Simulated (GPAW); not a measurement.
# GeSe2: optical spectrum from first principles

Wanted: where GeSe2 starts to absorb, how strongly, and its refractive index.

Main program and level: GPAW 26.7.0; DFT, PBE, plane-wave PAW (GPAW data sets), scalar-relativistic, RPA, optical limit.

## 1. Starting point

It takes space group I-4 (No. 82, tetragonal). Conventional cell: a = 5.507 Å, b = 5.507 Å, c = 9.937 Å, α = 90.00°, β = 90.00°, γ = 90.00°. Nearest to Se lie 2 Ge at 2.35 to 2.38 Å. Nearest to Ge lie 4 Se at 2.38 Å. Nearest to Ge lie 4 Se at 2.35 Å. Farther neighbours and most contacts between anions are not listed.

As a file:

```cif
data_structure
_symmetry_space_group_name_H-M 'I-4'
_symmetry_Int_Tables_number 82
_cell_length_a 5.5073
_cell_length_b 5.5073
_cell_length_c 9.9374
_cell_angle_alpha 90.000
_cell_angle_beta 90.000
_cell_angle_gamma 90.000
_cell_volume 301.40
loop_
_atom_site_label
_atom_site_type_symbol
_atom_site_symmetry_multiplicity
_atom_site_Wyckoff_symbol
_atom_site_fract_x
_atom_site_fract_y
_atom_site_fract_z
_atom_site_occupancy
Se1 Se 8 g 0.24000 0.26620 0.37180 1
Ge1 Ge 2 d 0.50000 0.00000 0.25000 1
Ge2 Ge 2 b 0.50000 0.50000 0.00000 1
```

## 2. Ground state

The self-consistent density comes first; it also tells whether there is a gap, which decides the occupations and the need for a Drude term.

This step: DFT, PBE, plane-wave PAW (GPAW data sets), scalar-relativistic, ground state (GPAW 26.7.0).

gs.py reads:

```python
from ase import Atoms
from ase.dft.bandgap import bandgap
from gpaw import GPAW, PW, FermiDirac

atoms = Atoms(['Se', 'Se', 'Se', 'Se', 'Ge', 'Ge'],
              cell=[[-2.75365000, 2.75365000, 4.96870000],
                    [2.75365000, -2.75365000, 4.96870000],
                    [2.75365000, 2.75365000, -4.96870000]],
              scaled_positions=[[0.63800000, 0.61180000, 0.50620000],
                                [0.86820000, 0.36200000, 0.97380000],
                                [0.10560000, 0.13180000, 0.49380000],
                                [0.38820000, 0.89440000, 0.02620000],
                                [0.25000000, 0.75000000, 0.50000000],
                                [0.50000000, 0.50000000, 0.00000000]],
              pbc=[True, True, True])
atoms.calc = GPAW(mode=PW(500), xc='PBE', kpts={'size': (6, 6, 6), 'gamma': True},
                  occupations=FermiDirac(0.05), maxiter=150, txt='gs.txt')
print('energy (eV)', atoms.get_potential_energy())
print('Fermi level (eV)', atoms.calc.get_fermi_level())
print('valence electrons', atoms.calc.get_number_of_electrons())
print('gap (eV)', bandgap(atoms.calc, output=None)[0])
print('direct gap (eV)', bandgap(atoms.calc, direct=True, output=None)[0])
atoms.calc.write('gs.gpw')
```

On the command line:

```sh
OMP_NUM_THREADS=1 python gs.py
```

Numbers of over 12 decimals in the logs are rounded to 6 here.

The program printed:

```text
__  _  _
 | _ |_)|_||  |
 |__||  | ||/\| - 26.7.0

Versions:
  Python: 3.12.14
  ASE:    3.29.0
  Numpy:  2.5.5
  Scipy:  1.18.1
  Libxc:  7.0.0

Input parameters:
  mode=PW(ecut=500.0),
  kpts=MonkhorstPack(size=(6, 6, 6), gamma=True),
  maxiter=150,
  occupations=Occupations(name='fermi-dirac', width=0.05, fixmagmom=False),
  xc=XC(name='PBE')

Diagonalizing LCAO Hamiltonian
Converting LCAO to pw mode

           Se
        Ge  Se

              Se
               Ge

             Se

Atoms  # Å, Bohr magnetons
|   | symbol |        x |         y |         z |    initial magnetic moments |
| 0 |     Se | 1.321752 |  1.466043 |  3.694725 | ( 0.0000,  0.0000,  0.0000) |
| 1 |     Se | 1.287607 |  4.075402 |  1.273975 | ( 0.0000,  0.0000,  0.0000) |
| 2 |     Se | 1.431898 |  1.287607 | -1.273975 | ( 0.0000,  0.0000,  0.0000) |
| 3 |     Se | 1.466043 | -1.321752 |  6.242675 | ( 0.0000,  0.0000,  0.0000) |
| 4 |     Ge | 2.753650 |  0.000000 |  2.484350 | ( 0.0000,  0.0000,  0.0000) |
| 5 |     Ge | 0.000000 |  0.000000 |  4.968700 | ( 0.0000,  0.0000,  0.0000) |

Unit cell  # Å
| periodic |         x |         y |         z |  lengths |     angles |
|      yes | -2.753650 |  2.753650 |  4.968700 | 6.312936 | 128.277707 |
|      yes |  2.753650 | -2.753650 |  4.968700 | 6.312936 | 128.277707 |
|      yes |  2.753650 |  2.753650 | -4.968700 | 6.312936 |  76.175584 |

Number of symmetries: 4
Symmetry operations  # r_c * U_cc + t_c -> r_c
|   | kind |            matrix            |
| 0 |  E   |  1, 0, 0,  0, 1, 0,  0, 0, 1 |
| 1 |  C2  |  0, 1, 0,  1, 0, 0, -1,-1,-1 |
| 2 |  S4  |  0, 0, 1, -1,-1,-1,  0, 1, 0 |
| 3 |  S4  | -1,-1,-1,  0, 0, 1,  1, 0, 0 |

BZ-sampling:
  Number of BZ points: 216
  Number of IBZ points: 36

  Monkhorst-Pack size: [6, 6, 6]
  Monkhorst-Pack shift: [0.083333, 0.083333, 0.083333]

K-points  # in reciprocal-cell coordinates
|     |                                coordinates |     weight |
|   0 | (  0.00000000,   0.00000000,   0.00000000) | 0.00462963 |
|   1 | (  0.16666667,  -0.16666667,   0.00000000) | 0.01851852 |
|   2 | (  0.16666667,  -0.16666667,   0.16666667) | 0.01851852 |
|   3 | (  0.16666667,   0.00000000,   0.00000000) | 0.03703704 |
|   4 | (  0.16666667,   0.16666667,  -0.16666667) | 0.00925926 |
|   5 | (  0.33333333,  -0.33333333,  -0.16666667) | 0.01851852 |
|   6 | (  0.33333333,  -0.33333333,   0.00000000) | 0.01851852 |
|   7 | (  0.33333333,  -0.33333333,   0.16666667) | 0.01851852 |
|   8 | (  0.33333333,  -0.33333333,   0.33333333) | 0.01851852 |
|   9 | (  0.33333333,  -0.16666667,  -0.16666667) | 0.03703704 |
| ... |                                            |            |
|  35 | (  0.50000000,   0.50000000,   0.50000000) | 0.00462963 |

Plane wave coefficients: 3838
Cutoff: 500.0 eV

Spin-components: 1 (collinear spins)
Bands:           24
Projectors:      30
Spin-degeneracy: 2
Datatype:        complex128

Parallelization:
  kpt:    1
  domain: 1
  band:   1

Density:
  Valence electrons: 32.0
  Components: 1
  Grid points: [35 35 35]
  Charge: 0.0  # |e|

Potential:
  Grid points: [35 35 35]

species:
  Se:
    name:    Selenium
    id:
    Z:       34.0
    valence: 6
    core:    28
    charge:  0.0  # [|e|]
    compensation charges:
      type: gauss
      rc: 0.27  # [Å]
      lmax: 2
    cutoffs:
      filter: 1.77  # [Å]
      core: 2.67  # [Å]
    projectors
    | kind |    occ | energy [eV] | rcut [Å] |
    |   4s |  2.000 |     -17.277 |    0.847 |
    |   4p |  4.000 |      -6.512 |    1.005 |
    |    s |        |       9.935 |    0.847 |
    |    p |        |      20.699 |    1.005 |
    |    d |        |       0.000 |    0.847 |

    Using partial waves for Se as LCAO basis

  Ge:
    name:    Germanium
    id:
    Z:       32.0
    valence: 4
    core:    28
    charge:  0.0  # [|e|]
    compensation charges:
      type: gauss
      rc: 0.32  # [Å]
      lmax: 2
    cutoffs:
      filter: 1.77  # [Å]
      core: 3.42  # [Å]
    projectors
    | kind |    occ | energy [eV] | rcut [Å] |
    |   4s |  2.000 |     -11.726 |    1.005 |
    |   4p |  2.000 |      -3.896 |    1.005 |
    |    s |        |      15.485 |    1.005 |
    |    p |        |      23.315 |    1.005 |
    |    d |        |       0.000 |    1.005 |

    Using partial waves for Ge as LCAO basis

Reference energy: -378609.404227  # eV

eigensolver:
  PPCG
  Converge bands: occupied
  niter=2

density mixing:
  MSR1-Mixer
  Pratt-step length: 0.05
  Maximum mixing coefficient: 0.75
  Old densities: 10
  SVD Regularization: 0.005
  Good broyden scale: 1.0
  Trust region scale: 1.0
  Backstep threshold: 4.0
  History deletion threshold: 6.0
  Fourier metric: weight=20.0, sigma=0.015

occupation numbers:
  Fermi-Dirac:
    width: 0.0500  # eV

poisson solver:
  ecut: 4000.0  # eV

xc functional:
  name: PBE with 2 nearest neighbor stencil

convergence criteria:
- Maximum [total energy] change in last 3 cyles: 0.0005 eV / valence electron
- Maximum integral of absolute [dens]ity change: 0.0001 electrons / valence electron
- Maximum integral of absolute [eigenst]ate change: 4e-08 eV^2 / valence electron
maximum number of iterations: 150

SCF iterations
|iter     |      energy | eigst |  dens |
|iter:   1||  -24.652089 | -0.34 |       |
|iter:   2||  -24.581600 | -2.25 | -1.00 |
|iter:   3||  -24.288549 | -2.22 | -1.03 |
|iter:   4||  -24.278650 | -3.02 | -1.60 |
|iter:   5||  -24.279428c| -4.32 | -2.39 |
|iter:   6||  -24.279505c| -5.19 | -2.82 |
|iter:   7||  -24.279527c| -6.02 | -3.23 |
|iter:   8||  -24.279527c| -6.99 | -3.79 |
|iter:   9||  -24.279527c| -8.09c| -4.40c|

Converged in 9 steps
SCF loop duration: 70.094 s (7.788 s/step)
Energy contributions relative to reference atoms: (reference = -378609.404227)

Energy contributions:
  Kinetic:          62.623535
  Coulomb:         -57.872032
  Zero:             -0.096556
  External:          0.000000
  Xc:              -28.934473
  Entropy:          -0.000000
  Spinorbit:         0.000000
  ----------------------------
  Free energy:     -24.279527
  Extrapolated:    -24.279527

dipole moment: (-5.371010, -12.535894, 16.156418)  # |e|*Ang

Fermi level: 5.226
Eigenvalues  # (at kpt = [0.000, 0.000, 0.000])
| band index |      eig [eV] | occ [0-2] |
|          0 |        -9.964 |     2.000 |
|        ... |               |           |
|          8 |         0.567 |     2.000 |
|          9 |         0.814 |     2.000 |
|         10 |         1.952 |     2.000 |
|         11 |         2.417 |     2.000 |
|         12 |         2.417 |     2.000 |
|         13 |         4.429 |     2.000 |
|         14 |         4.429 |     2.000 |
|         15 |         4.667 |     2.000 |
|         16 |         6.114 |     0.000 |
|         17 |         6.679 |     0.000 |
|         18 |         6.705 |     0.000 |
|         19 |         8.866 |     0.000 |
|         20 |         8.866 |     0.000 |
|         21 |         9.143 |     0.000 |
|         22 |        10.800 |     0.000 |
|         23 |        10.800 |     0.000 |

Gap: 1.079 eV
Transition (v -> c):
  (s=0, k=0, n=15, [0.00, 0.00, 0.00]) -> (s=0, k=35, n=16, [0.50, 0.50, 0.50])
Direct/indirect transitions are different
Direct gap: 1.447 eV
Transition at: (s=0, k=0, n=15, [0.00, 0.00, 0.00])

--- standard output ---
energy (eV) -24.279527
Fermi level (eV) 5.226065
valence electrons 32.0
gap (eV) 1.079043
direct gap (eV) 1.447100
```

Wall time 73 s (1 thread of Arm Neoverse V2, shared host); peak memory 0.27 GiB.

This step gave:

- energy: -24.28 eV
- Fermi energy: 5.226 eV
- gap on the k-mesh: 1.079 eV
- direct gap on the mesh: 1.447 eV
- electrons: 32

There is a gap, 1.08 eV on this mesh (points off the mesh can give less), so no carriers' term is needed.

## 3. Bands for the response

The response needs many more empty bands than the density does.

This step: DFT, PBE, plane-wave PAW (GPAW data sets), scalar-relativistic, bands at fixed density (GPAW 26.7.0).

nscf.py reads:

```python
from ase.dft.bandgap import bandgap
from gpaw import GPAW, FermiDirac

calc = GPAW('gs.gpw').fixed_density(kpts={'size': (8, 8, 8), 'gamma': True}, nbands=71, convergence={'bands': 65},
                                    occupations=FermiDirac(0.001), txt='nscf.txt')
print('gap (eV)', bandgap(calc, output=None)[0])
print('direct gap (eV)', bandgap(calc, direct=True, output=None)[0])
print('top band over the Fermi level (eV)', min(calc.get_eigenvalues(kpt=k)[64] for k in range(len(calc.get_ibz_k_points()))) - calc.get_fermi_level())
calc.write('full.gpw', mode='all')
```

On the command line:

```sh
OMP_NUM_THREADS=1 python nscf.py
```

The program printed:

```text
Diagonalizing LCAO Hamiltonian
Converting LCAO to pw mode
convergence criteria:
- Maximum integral of absolute [eigenst]ate change: 4e-08 eV^2 / valence electron
maximum number of iterations: 150

SCF iterations
|iter     |      energy | eigst |  dens |
|iter:   1||             | +3.58 |       |
|iter:   2||             | +2.33 |       |
|iter:   3||             | +1.27 |       |
|iter:   4||             | +0.16 |       |
|iter:   5||             | -0.61 |       |
|iter:   6||             | -1.19 |       |
|iter:   7||             | -1.69 |       |
|iter:   8||             | -2.15 |       |
|iter:   9||             | -2.60 |       |
|iter:  10||             | -3.04 |       |
|iter:  11||             | -3.45 |       |
|iter:  12||             | -3.88 |       |
|iter:  13||             | -4.29 |       |
|iter:  14||             | -4.70 |       |
|iter:  15||             | -5.09 |       |
|iter:  16||             | -5.54 |       |
|iter:  17||             | -5.94 |       |
|iter:  18||             | -6.40 |       |
|iter:  19||             | -6.80 |       |
|iter:  20||             | -7.19 |       |
|iter:  21||             | -7.52c|       |
SCF steps: 21
  __  _  _
 | _ |_)|_||  |
 |__||  | ||/\| - 26.7.0

Versions:
  Python: 3.12.14
  ASE:    3.29.0
  Numpy:  2.5.5
  Scipy:  1.18.1
  Libxc:  7.0.0

Input parameters:
  mode=PW(ecut=500.0),
  convergence={'bands': 65},
  gpts=array([35, 35, 35]),
  kpts=MonkhorstPack(size=(8, 8, 8), gamma=True),
  maxiter=150,
  nbands=71,
  occupations=Occupations(name='fermi-dirac', width=0.001, fixmagmom=False),
  parallel={},
  xc=XC(name='PBE')

--- standard output ---
gap (eV) 1.079043
direct gap (eV) 1.447100
top band over the Fermi level (eV) 21.375306
```

Wall time 16 min (1 thread); peak memory 0.62 GiB.

(Continued in part 2 of 2.)

[Machine, clock and banner lines and Python warnings are left out of the logs.]

[Logs are printed without paths, hosts, clocks, repeated set-up lines and the standing remarks that a program may print on its own settings, such as how far it seeks lower states.]

[Hosts, paths, dates, database ids (printed as entryN), source tags and the programs' standing remarks are cut or masked in the printed files.]
